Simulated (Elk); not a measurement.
# AgI: convergence and level of theory in optics

Aim: to see which settings the spectrum of AgI depends on, and what each costs. The cell comes from an older database entry, whose edges can differ from later determinations, mostly by under a per cent.

Main program and level: Elk 11.2.3 (patched build); DFT, LDA, all-electron APW+lo, Dirac cores, scalar-relativistic bands, independent-particle optical response without local fields.

Report form: the programs' logs are mostly left out.

The database entry behind the starting cell differs from later determinations by our own check (about 0.3 % short), so it need not match the best structure at ambient conditions.

### Step 1. The starting structure

Symmetry: F-43m, No. 216, cubic system. Conventional cell: a = 6.473 Å, b = 6.473 Å, c = 6.473 Å, α = 90.00°, β = 90.00°, γ = 90.00°. Nearest to I lie 4 Ag at 2.80 Å. Nearest to Ag lie 4 I at 2.80 Å. Farther neighbours and most contacts between anions are not listed.

### Step 2. Ground state

First the ground state: is it a metal or has it a gap?

This step: DFT, LDA, all-electron APW+lo, Dirac cores, scalar-relativistic bands, ground state (Elk 11.2.3 (patched build)).

elk.in reads:

```
tasks
  0
  120

xctype
  3

nempty
  12

lorbcnd
  .true.

rgkmax
  7.0

swidth
  0.0018375

maxscl
  100

epsengy
  1e-05

sppath
  './'

avec
  0.000000000000 6.116098602351 6.116098602351
  6.116098602351 0.000000000000 6.116098602351
  6.116098602351 6.116098602351 0.000000000000

atoms
  2
  'I.in'
  1
  0.750000000000 0.750000000000 0.750000000000   0.000 0.000 0.000
  'Ag.in'
  1
  0.000000000000 0.000000000000 0.000000000000   0.000 0.000 0.000

ngridk
  9 9 9
```

Launch:

```
$ OMP_NUM_THREADS=4 elk
```

It took 14 s on 4 threads of Arm Neoverse V1, shared host; peak memory 0.1 GiB.

Numbers from this step:

- total energy: -12426 Ha
- Fermi energy: 2.696 eV
- DOS at the Fermi level: 8.20e-6 states/eV/cell
- gap on the k-mesh: 1.047 eV
- direct gap on the mesh: 1.047 eV

There is a gap, 1.05 eV on this mesh (points off the mesh can give less), so no carriers' term is needed.

### Step 3. Independent particles

With the density converged, the vertical transitions are summed over the zone.

This step: DFT, LDA, all-electron APW+lo, Dirac cores, scalar-relativistic bands, independent-particle optical response without local fields (Elk 11.2.3 (patched build)).

Edit elk.in of step 2 so:

```diff
@@ -1,4 +1,6 @@
 tasks
-  0
-  120
+  121
+
+optcomp
+  1 1
 
@@ -17,9 +19,7 @@
 swidth
-  0.0018375
+  0.0055124
 
-maxscl
-  100
-
-epsengy
-  1e-05
+wplot
+  400 100 0
+  0.0 0.58799
```

Launch:

```
$ OMP_NUM_THREADS=4 elk
```

It took 1.3 s on 4 threads; peak memory 0.04 GiB.

Read-outs, printed or worked out from the files:

```
electronic dielectric constant ε∞, mean over x, y and z (by symmetry where fewer were run) : 6.208
```

The Im ε, E ∥ x has structure finer than the step of the table below, so its rows give means over 0.5 eV, whole bins alone (the curve runs from 0 to 16.0 eV). Peaks (eV: height): 3.64: 4.50, 5.32: 8.32, 6.52: 8.46.

Sum at mesh points, not converged in k; values under the direct gap are tails of Lorentzian lines. Im ε, E ∥ x against photon energy; means over each step:

photon energy (eV), Im ε, E ∥ x and a bar:
```
      0.5       0.13 
      1.0       0.75 ##
      1.5       1.10 ####
      2.0       1.41 #####
      2.5       1.85 #######
      3.0       2.97 ###########
      3.5       3.58 #############
      4.0       3.37 ############
      4.5       3.77 ##############
      5.0       5.45 ####################
      5.5       7.10 ###########################
      6.0       6.31 ########################
      6.5       7.95 ##############################
      7.0       6.74 #########################
      7.5       5.69 #####################
      8.0       4.08 ###############
      8.5       2.87 ###########
      9.0       2.27 ########
      9.5       2.49 #########
     10.0       1.94 #######
     10.5       1.81 ######
     11.0       1.29 ####
     11.5       1.07 ####
     12.0       1.03 ###
     12.5       0.92 ###
     13.0       0.82 ###
     13.5       0.89 ###
     14.0       0.88 ###
     14.5       1.03 ###
     15.0       1.10 ####
     15.5       0.90 ###
```

### Step 4. RPA with local fields

The induced potential is part of this response.

This step: DFT, LDA, all-electron APW+lo, Dirac cores, scalar-relativistic bands, RPA, optical limit (Elk 11.2.3 (patched build)).

Edit elk.in of step 3 so:

```diff
@@ -1,3 +1,9 @@
 tasks
-  121
+  320
+
+fxctype
+  1
+
+gmaxrf
+  2.0
```

Launch:

```
$ OMP_NUM_THREADS=4 elk
```

The job ended after 4.5 min (4 threads; peak memory 0.13 GiB).

This step gave:

* electronic dielectric constant ε∞, mean over x, y and z (by symmetry where fewer were run): 5.598

The runs together. The Im ε by photon energy; read off at these points:

```
photon energy (eV)  base run  RPA with local fields
              0.00         0                      -
              0.50     0.112                  0.111
              1.00      1.03                   1.04
              1.50     0.870                  0.869
              1.72      2.06                   2.08
              2.00      1.27                   1.27
              2.50      1.80                   1.78
              3.00      3.29                   3.20
              3.08      3.60                   3.53
              3.50      3.58                   3.37
              3.64      4.50                   4.35
              4.00      3.26                   3.24
              4.50      4.09                   3.66
              5.00      4.98                   4.00
              5.32      8.32                   6.42
              5.36      8.26                   6.49
              5.50      6.73                   5.50
              6.00      6.12                   4.43
              6.50      8.42                   5.21
              7.00      6.46                   4.56
              7.50      5.70                   3.98
              8.00      3.88                   4.10
              8.50      2.81                   2.96
              9.00      2.16                   1.92
              9.50      2.71                   2.39
             10.00      1.91                   1.84
             10.50      1.87                   1.86
             11.00      1.26                   1.31
             11.50      1.01                   1.03
             12.00      1.07                   1.10
             12.50     0.917                  0.835
             13.00     0.803                  0.748
             13.50     0.923                  0.799
             14.00     0.872                  0.726
             14.50      1.03                  0.769
             15.00      1.10                  0.923
             15.50     0.875                  0.869
```

ε∞ goes from 6.21 to 5.60, at 18 times the base run's time with the bands' step included (this step alone took 4.5 min, against 1.3 s).

### Step 5. Bootstrap kernel

A long-range kernel whose strength is iterated with ε.

This step: DFT, LDA, all-electron APW+lo, Dirac cores, scalar-relativistic bands, linear-response TDDFT with the bootstrap kernel, optical limit (Elk 11.2.3 (patched build)).

Edit elk.in of step 4 so:

```diff
@@ -4,3 +4,3 @@
 fxctype
-  1
+  210
```

Launch:

```
$ OMP_NUM_THREADS=4 elk
```

The job ended after 4.3 min (4 threads; peak memory 0.13 GiB).

Numbers from this step:

```
electronic dielectric constant ε∞, mean over x, y and z (by symmetry where fewer were run) : 6.265
```

The Im ε has structure finer than the step of the table below, so its rows give means over 0.5 eV, whole bins alone (the curve runs from 0.0400 to 16.0 eV). Peaks (eV: height): RPA with local fields 1.72: 2.08, 3.08: 3.53, 3.64: 4.35, 5.36: 6.49, 6.60: 5.38; bootstrap kernel 1.72: 2.76, 3.08: 4.57, 3.60: 5.47, 5.32: 7.21, 6.56: 5.58.

The runs together. Table of Im ε by photon energy; means over each step:

```
photon energy (eV)  RPA with local fields  bootstrap kernel
               0.5                  0.127             0.170
               1.0                  0.755              1.01
               1.5                   1.11              1.51
               2.0                   1.42              1.86
               2.5                   1.82              2.44
               3.0                   2.90              3.82
               3.5                   3.43              4.37
               4.0                   3.31              3.85
               4.5                   3.39              4.11
               5.0                   4.37              5.35
               5.5                   5.61              5.97
               6.0                   4.49              4.66
               6.5                   5.02              5.26
               7.0                   4.76              4.66
               7.5                   4.18              4.10
               8.0                   4.00              3.70
               8.5                   2.96              2.67
               9.0                   2.05              1.91
               9.5                   2.24              2.12
              10.0                   1.86              1.75
              10.5                   1.83              1.72
              11.0                   1.38              1.29
              11.5                   1.09              1.03
              12.0                   1.03             0.984
              12.5                  0.844             0.813
              13.0                  0.772             0.751
              13.5                  0.791             0.777
              14.0                  0.740             0.729
              14.5                  0.796             0.796
              15.0                  0.947             0.940
              15.5                  0.872             0.851
```

Against “RPA with local fields”: ε∞ goes from 5.60 to 6.27, at about the same cost with the bands' step included (this step alone took 4.3 min, against 4.5 min).

### Step 6. Ground state with PBE

The potential changes, so the ground state is converged anew from the last density.

This step: DFT, PBE, all-electron APW+lo, Dirac cores, scalar-relativistic bands, ground state (Elk 11.2.3 (patched build)).

Edit elk.in of step 5 so:

```diff
@@ -1,15 +1,7 @@
 tasks
-  320
-
-fxctype
-  210
-
-gmaxrf
-  2.0
-
-optcomp
-  1 1
+  1
+  120
 
 xctype
-  3
+  20
 
@@ -25,7 +17,9 @@
 swidth
-  0.0055124
+  0.0018375
 
-wplot
-  400 100 0
-  0.0 0.58799
+maxscl
+  100
+
+epsengy
+  1e-05
```

Launch:

```
$ OMP_NUM_THREADS=4 elk
```

Wall time 18 s (4 threads); peak memory 0.11 GiB; 64 s of CPU time.

Numbers from this step:

| Quantity | Value |
| --- | --- |
| total energy | -12436 Ha |
| Fermi energy | 3.131 eV |
| DOS at the Fermi level | 5.87e-7 states/eV/cell |
| gap on the k-mesh | 1.311 eV |
| direct gap on the mesh | 1.311 eV |

With PBE the gap on the mesh is 1.31 eV, against 1.05 eV in the first ground state.

### Step 7. Functional PBE

Another local or semilocal functional on the same cell shows how much of the result is the choice of functional.

This step: DFT, PBE, all-electron APW+lo, Dirac cores, scalar-relativistic bands, independent-particle optical response without local fields (Elk 11.2.3 (patched build)).

Edit elk.in of step 6 so:

```diff
@@ -1,4 +1,6 @@
 tasks
-  1
-  120
+  121
+
+optcomp
+  1 1
 
@@ -17,9 +19,7 @@
 swidth
-  0.0018375
+  0.0055124
 
-maxscl
-  100
-
-epsengy
-  1e-05
+wplot
+  400 100 0
+  0.0 0.58799
```

Launch:

```
$ OMP_NUM_THREADS=4 elk
```

The job ended after 1.5 s (4 threads; peak memory 0.04 GiB).

This step gave:

```
electronic dielectric constant ε∞, mean over x, y and z (by symmetry where fewer were run) : 5.687
main peak of Im epsilon, first axis                                                        : 6.649 eV
```

The Im ε has structure finer than the step of the table below, so its rows give means over 0.5 eV, whole bins alone (the curve runs from 0 to 16.0 eV). Peaks (eV: height): base run 3.64: 4.50, 5.32: 8.32, 6.52: 8.46; functional PBE 3.80: 4.27, 5.48: 8.26, 6.64: 8.40.

The runs together. Table of Im ε by photon energy; means over each step:

```
photon energy (eV)  base run  functional PBE
               0.5     0.128          0.0567
               1.0     0.746           0.268
               1.5      1.10           0.631
               2.0      1.41            1.30
               2.5      1.85            1.45
               3.0      2.97            2.30
               3.5      3.58            3.04
               4.0      3.37            3.72
               4.5      3.77            3.27
               5.0      5.45            4.38
               5.5      7.10            7.16
               6.0      6.31            6.19
               6.5      7.95            7.47
               7.0      6.74            7.15
               7.5      5.69            5.75
               8.0      4.08            4.62
               8.5      2.87            3.10
               9.0      2.27            2.26
               9.5      2.49            2.58
              10.0      1.94            2.02
              10.5      1.81            1.92
              11.0      1.29            1.39
              11.5      1.07            1.11
              12.0      1.03            1.06
              12.5     0.915           0.934
              13.0     0.823           0.850
              13.5     0.895           0.894
              14.0     0.885           0.897
              14.5      1.03            1.03
              15.0      1.10            1.11
              15.5     0.904           0.910
```

ε∞ goes from 6.21 to 5.69, at 1.3 times the base run's time with the bands' step included (this step alone took 1.5 s, against 1.3 s).

### Step 8. Ground state with TB-mBJ

This step: DFT, mBJ, all-electron APW+lo, Dirac cores, scalar-relativistic bands, ground state (Elk 11.2.3 (patched build)).

Edit elk.in of step 7 so:

```diff
@@ -1,9 +1,10 @@
 tasks
-  121
-
-optcomp
-  1 1
+  1
+  120
 
 xctype
-  20
+  100 208 12
+
+metagga
+  .true.
 
@@ -19,7 +20,9 @@
 swidth
-  0.0055124
+  0.0018375
 
-wplot
-  400 100 0
-  0.0 0.58799
+maxscl
+  100
+
+epsengy
+  1e-05
```

Launch:

```
$ OMP_NUM_THREADS=4 elk
```

Run time: 2.1 min. Hardware: 4 threads; peak memory 0.24 GiB.

Read-outs, printed or worked out from the files:

- Fermi energy: 4.044 eV
- DOS at the Fermi level: 2.00e-9 states/eV/cell
- gap on the k-mesh: 2.959 eV
- direct gap on the mesh: 2.959 eV

With TB-mBJ the gap on the mesh is 2.96 eV, against 1.05 eV in the first ground state.

### Step 9. Functional TB-mBJ

The TB-mBJ potential is a meta-GGA potential fitted to gaps; it has no energy functional, so it serves for bands and spectra only.

This step: DFT, mBJ, all-electron APW+lo, Dirac cores, scalar-relativistic bands, independent-particle optical response without local fields (Elk 11.2.3 (patched build)).

Edit elk.in of step 8 so:

```diff
@@ -1,4 +1,6 @@
 tasks
-  1
-  120
+  121
+
+optcomp
+  1 1
 
@@ -20,9 +22,7 @@
 swidth
-  0.0018375
+  0.0055124
 
-maxscl
-  100
-
-epsengy
-  1e-05
+wplot
+  400 100 0
+  0.0 0.58799
```

Launch:

```
$ OMP_NUM_THREADS=4 elk
```

Wall time 1.6 s (4 threads); peak memory 0.06 GiB; 7.1 s of CPU time.

This step gave:

```
electronic dielectric constant ε∞, mean over x, y and z (by symmetry where fewer were run) : 4.014
main peak of Im epsilon, first axis                                                        : 7.422 eV
```

TB-mBJ gaps from this build of Elk lie 0.1 to 0.25 eV off published all-electron values in test cases.

The Im ε has structure finer than the step of the table below, so its rows give means over 0.5 eV, whole bins alone (the curve runs from 0 to 16.0 eV). Peaks (eV: height): base run 3.64: 4.50, 5.32: 8.32, 6.52: 8.46; functional TB-mBJ 5.08: 3.27, 6.44: 6.51, 7.44: 7.45.

The runs together. Table of Im ε by photon energy; means over each step:

```
photon energy (eV)  base run  functional TB-mBJ
               0.5     0.128             0.0102
               1.0     0.746             0.0215
               1.5      1.10             0.0357
               2.0      1.41             0.0566
               2.5      1.85              0.102
               3.0      2.97              0.272
               3.5      3.58              0.670
               4.0      3.37              0.973
               4.5      3.77               1.80
               5.0      5.45               2.71
               5.5      7.10               2.64
               6.0      6.31               4.39
               6.5      7.95               5.94
               7.0      6.74               5.41
               7.5      5.69               6.97
               8.0      4.08               5.56
               8.5      2.87               5.13
               9.0      2.27               4.19
               9.5      2.49               2.64
              10.0      1.94               2.69
              10.5      1.81               2.26
              11.0      1.29               2.08
              11.5      1.07               1.75
              12.0      1.03               1.45
              12.5     0.915               1.14
              13.0     0.823               1.06
              13.5     0.895               1.04
              14.0     0.885              0.971
              14.5      1.03               1.05
              15.0      1.10               1.06
              15.5     0.904              0.876
```

ε∞ goes from 6.21 to 4.01, at 8.2 times the base run's time with the bands' step included (this step alone took 1.6 s, against 1.3 s).

### Step 10. RPA with local fields, TB-mBJ

Local fields let the induced charge screen the field inside the cell, which as a rule lowers ε, most along directions where the density is uneven.

This step: DFT, mBJ, all-electron APW+lo, Dirac cores, scalar-relativistic bands, RPA, optical limit (Elk 11.2.3 (patched build)).

Edit elk.in of step 9 so:

```diff
@@ -1,3 +1,9 @@
 tasks
-  121
+  320
+
+fxctype
+  1
+
+gmaxrf
+  2.0
```

Launch:

```
$ OMP_NUM_THREADS=4 elk
```

The job ended after 7.5 min (4 threads; peak memory 0.17 GiB; 29 min of CPU time).

Numbers from this step:

* electronic dielectric constant ε∞, mean over x, y and z (by symmetry where fewer were run): 3.481
* main peak of Im epsilon, first axis: 6.457 eV

TB-mBJ gaps from this build of Elk lie 0.1 to 0.25 eV off published all-electron values in test cases.

The runs together. The Im ε by photon energy; read off at these points:

```
photon energy (eV)  functional TB-mBJ  RPA with local fields, TB-mBJ
              0.00                  0                              -
              0.50             0.0101                        0.00853
              1.00             0.0214                         0.0181
              1.50             0.0354                         0.0303
              2.00             0.0559                         0.0485
              2.50             0.0966                         0.0871
              3.00              0.284                          0.279
              3.50              0.686                          0.690
              4.00              0.908                          0.887
              4.50               1.88                           1.80
              5.00               3.13                           2.90
              5.08               3.27                           3.10
              5.50               2.42                           2.18
              6.00               3.97                           3.18
              6.50               6.30                           4.74
              7.00               5.44                           3.45
              7.50               7.19                           4.40
              7.64               6.89                           4.43
              8.00               5.37                           3.52
              8.50               4.98                           3.00
              8.64               5.44                           3.31
              9.00               3.99                           3.49
              9.50               2.45                           2.48
             10.00               2.80                           2.11
             10.50               2.19                           1.96
             11.00               2.12                           1.70
             11.50               1.73                           1.72
             12.00               1.49                           1.53
             12.50               1.17                           1.28
             13.00               1.09                           1.10
             13.50               1.05                           1.02
             14.00              0.951                          0.888
             14.50               1.09                          0.907
             15.00               1.09                          0.991
             15.50              0.892                           1.14
```

Against “functional TB-mBJ”: ε∞ goes from 4.01 to 3.48 and the main peak, at 7.42 eV before, now lies at 6.46 eV (another peak of like height takes the lead), at 4.5 times that run's time with the bands' step included (this step alone took 7.5 min, against 1.6 s).

[end of part 1 of 2]

[Machine, clock and banner lines and Python warnings are left out of the logs.]

[Logs are printed without paths, hosts, clocks, repeated set-up lines and the standing remarks that a program may print on its own settings, such as how far it seeks lower states.]

[Hosts, paths, dates, database ids (printed as entryN), source tags and the programs' standing remarks are cut or masked in the printed files.]
